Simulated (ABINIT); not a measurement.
# LaWN3 (R3m): G0W0 with ABINIT, start to end

How does a plane-wave GW calculation on LaWN3 (R3m) run from the first input to the gap?

Main program and level: ABINIT 10.8.3; PBEsol and many-body steps on it, plane waves.

Report form: the programs' logs are mostly left out.

## Step 1: Starting point

Symmetry: R3m, No. 160, trigonal system. Conventional cell: a = 5.703 Å, b = 5.703 Å, c = 7.063 Å, α = 90.00°, β = 90.00°, γ = 120.00°. La has 12 N at 2.59 to 3.17 Å nearest. Nearest to W lie 6 N at 1.89 to 2.19 Å. Nearest to N lie 2 W at 1.89 to 2.19 Å and 4 La at 2.59 to 3.17 Å. Farther neighbours and most contacts between anions are not listed.

The cell and positions are those that the Materials Project relaxed with its own functionals (PBE, PBE+U or r2SCAN), kept fixed. Spin-orbit coupling is left out unless a step names it.

## Step 2: Ground state

This step: ABINIT 10.8.3; DFT, PBEsol, plane waves, norm-conserving pseudopotentials.

The ground-state density comes first.

The input, run.abi:

```
acell 3*1.0 Angstrom
rprim 
  2.851274172693 1.646183911121 2.354208060912
  -2.851274172693 1.646183911121 2.354208060912
  -0.000000000000 -3.292367822292 2.354208060877
ntypat 3
znucl 57 74 7
natom 5
typat 1 2 3 3 3
xred 
  0.045418000000 0.045418000000 0.045418000000
  0.550814000000 0.550814000000 0.550814000000
  0.086918000000 0.595930000000 0.595930000000
  0.595930000000 0.595930000000 0.086918000000
  0.595930000000 0.086918000000 0.595930000000
pp_dirpath "pseudos"
pseudos "La.upf, W.upf, N.upf"
ecut 50
ngkpt 6 6 6
nshiftk 1
shiftk 0 0 0
kptopt 1
chksymbreak 0
nband 26
occopt 1
tolvrs 1e-10
nstep 60
prtwf 0
optforces 0
optstress 0
indata_prefix "in"
outdata_prefix "out"
tmpdata_prefix "tmp"
```

Launch:

```bash
OMP_NUM_THREADS=1 mpirun -n 8 abinit run.abi > log
```

Wall time 2.6 min (8 MPI ranks of Intel Xeon Platinum 8375C at 2.90GHz (Ice Lake), shared host); peak memory 0.83 GiB.

Numbers from this step:

| Quantity | Value |
| --- | --- |
| total energy | -3868.3244 eV |
| gap | 0.6822 eV |
| k of the valence top | 0.5, 0.5, 0.5 |
| k of the conduction bottom | 0.1667, 0, 0 |
| least direct gap | 1.777 eV |

The gap is indirect, with the least direct gap 1.09 eV higher.

## Step 3: Empty states on the mesh, 2×2×2 mesh, 69 bands

The sums over transitions need many empty states on a uniform mesh; this step solves for them.

Edit run.abi of step 2 so:

```diff
@@ -18,3 +18,3 @@
 ecut 50
-ngkpt 6 6 6
+ngkpt 2 2 2
 nshiftk 1
@@ -23,9 +23,10 @@
 chksymbreak 0
-nband 26
-occopt 1
-tolvrs 1e-10
+iscf -2
+irdden 1
+istwfk *1
+nband 69
+nbdbuf 6
+tolwfr 1e-09
 nstep 60
-prtwf 0
-optforces 0
-optstress 0
+prtvol 0
 indata_prefix "in"
```

Launch:

```bash
OMP_NUM_THREADS=2 mpirun -n 4 abinit run.abi > log
```

Run time: 42 s. Hardware: 4 MPI ranks; peak memory 0.36 GiB.

This step gave:

- gap: 0.8985 eV
- k of the valence top: 0.5, 0.5, 0.5
- k of the conduction bottom: 0, 0, 0
- least direct gap: 2.232 eV
- k points computed: 4
- lowest point of the top converged band, above the valence top: 28.47 eV

On this mesh the gap is 0.899 eV. The earlier step found 0.682 eV, so this mesh misses an edge.

## Step 4: Screening, 2×2×2 mesh, 63 bands, screening to 106.1 eV

The RPA dielectric matrix is built and inverted for each q.

This step: RPA screening on PBEsol, plane waves, norm-conserving pseudopotentials.

Edit run.abi of step 3 so:

```diff
@@ -23,10 +23,11 @@
 chksymbreak 0
-iscf -2
-irdden 1
 istwfk *1
-nband 69
-nbdbuf 6
-tolwfr 1e-09
-nstep 60
-prtvol 0
+occopt 1
+irdwfk 1
+optdriver 3
+nband 63
+ecuteps 3.9
+inclvkb 2
+awtr 1
+symchi 1
 indata_prefix "in"
```

Launch:

```bash
OMP_NUM_THREADS=1 mpirun -n 8 abinit run.abi > log
```

Elapsed: 16 s, on 8 MPI ranks; peak memory 1.5 GiB; 1.8 min of CPU time.

Numbers from this step:

| Item | Value |
| --- | --- |
| ε∞ with local fields, on this mesh, along the program's q direction | 9.521 |
| the same without local fields | 10.71 |
| plasma frequency | 28.84 eV |
| plane waves in the screening matrix | 171 |

Local fields lower ε∞ by 11 %. On a Γ-centred mesh this coarse the value itself is usually too large, while a short band sum pulls it down.

## Step 5: Self-energy, 2×2×2 mesh, 63 bands, screening to 106.1 eV

The self-energy is evaluated for the states that the input lists, and the levels follow from it, in one-shot runs by the linearised quasiparticle equation.

This step: G0W0 on PBEsol, plane waves, norm-conserving pseudopotentials.

Edit run.abi of step 4 so:

```diff
@@ -26,8 +26,17 @@
 irdwfk 1
-optdriver 3
+optdriver 4
 nband 63
+gwcalctyp 0
+ecutsigx 50
+symsigma 1
+nkptgw 2
+kptgw 
+  0.5000000000 0.5000000000 0.5000000000
+  0.0000000000 0.0000000000 0.0000000000
+bdgw 
+  18 22
+  19 22
 ecuteps 3.9
-inclvkb 2
-awtr 1
-symchi 1
+irdscr 1
+ppmodel 1
 indata_prefix "in"
```

The job ended after 7.2 s (8 MPI ranks; peak memory 0.97 GiB).

Numbers from this step:

| Property | Result |
| --- | --- |
| G0W0 gap on the points computed | 1.546 eV |
| starting gap on the mesh | 0.8985 eV |
| k of the valence top | 0.5, 0.5, 0.5 |
| k of the conduction bottom | 0, 0, 0 |
| Z at the valence top | 0.775 |
| Z at the conduction bottom | 0.8 |
| least direct G0W0 gap on the computed points | 2.956 eV |

The gap on the mesh goes from 0.90 eV to 1.55 eV, a correction of +0.65 eV. The start differs from the 0.68 eV found before because the two sample other k points.

Limits: finite bands, cutoff and mesh; no spin-orbit coupling; coarse k mesh. v1 is the top filled band, c1 the lowest empty one. The levels before and after the correction (eV, zero at the valence-band top of each column):

```csv
,conduction bottom,valence top
Kohn-Sham,0.90,0.00
G0W0,1.55,0.00
```

```csv
,level,energy (eV)
Kohn-Sham,(0.5 0.5 0.5) v3-v2,-0.319
Kohn-Sham,(0.5 0.5 0.5) v1,0.000
Kohn-Sham,(0.5 0.5 0.5) c1-c2,2.760
Kohn-Sham,Γ v2-v1,-1.333
Kohn-Sham,Γ c1-c2,0.899
G0W0,(0.5 0.5 0.5) v3-v2,-0.358
G0W0,(0.5 0.5 0.5) v1,0.000
G0W0,(0.5 0.5 0.5) c1-c2,5.349
G0W0,Γ v2-v1,-1.410
G0W0,Γ c1-c2,1.546
```

## Step 6: Where the time went

Times are wall times on the hardware named with each run, good to a factor of about two.

```csv
step,time,share,memory (GiB)
ground state,2.6 min,70 %,0.83
empty states on the mesh,42 s,19 %,0.36
screening,16 s,7 %,1.5
self-energy,7.2 s,3 %,0.97
```

## Step 7: Results

```yaml
pbesol_gap: 0.68 eV, indirect
g0w0_gap_on_the_mesh: 1.55 eV
g0w0_gap_over_the_zone_rigid_shift: 1.33 eV
gw_settings: 2×2×2 mesh, 63 bands, screening to 106.1 eV, Godby-Needs plasmon pole
known_limits: not at the basis limit; no spin-orbit coupling; coarse k mesh
```

What this shows: G0W0 moves the gap on the mesh from 0.90 eV to 1.55 eV (+0.65 eV), with Z of 0.78 and 0.80 at the edges. The mesh misses the band edges by 0.22 eV in all; a rigid shift gives 1.33 eV for the zone. Local fields lower the RPA ε∞ on this mesh from 10.71 to 9.52; a Γ-centred mesh this coarse tends to raise both, most where the direct gap is narrow, while a short band sum lowers them. Only 2 of the mesh's irreducible points were corrected, so a valley elsewhere could overtake. The dearest step here is «ground state». Bands and cutoff are finite, so the gap is not at the basis limit. The miss can reach some tenths of an eV and take either sign; the mesh is an error of its own. In the G0W0 run levels were corrected at 2 k points alone, so a gap called «on the mesh» is the least over those, and an edge elsewhere would be missed. A denser mesh or path gives a starting gap of 0.68 eV: the GW mesh misses a band edge, so its gaps are not the fundamental one. The 2×2×2 mesh is coarse for this cell, which bears on the long-range parts of exchange and screening. The many-body steps are scalar-relativistic: spin-orbit coupling is not in them.

[Paths, hosts, dates, memory and timing lines, banners, echoed tables and standing remarks are left out of the program output.]

[Logs are printed without paths, hosts, clocks, repeated set-up lines and the standing remarks that a program may print on its own settings, such as how far it seeks lower states.]

[Runs of the session that timed out or met a known fault of the program may be left out.]

[Hosts, paths, dates, database ids (printed as entryN), source tags and the programs' standing remarks are cut or masked in the printed files.]

[G0W0 gaps are taken among the corrected bands and points alone; a level outside them can change the order at an edge.]

[Where the unnamed code stands beside ABINIT at settings called matched, ABINIT's density can come from a denser mesh and the files from another edition; pairs whose starting gaps differed by over 0.03 eV were left out, so agreement reads better than it is.]
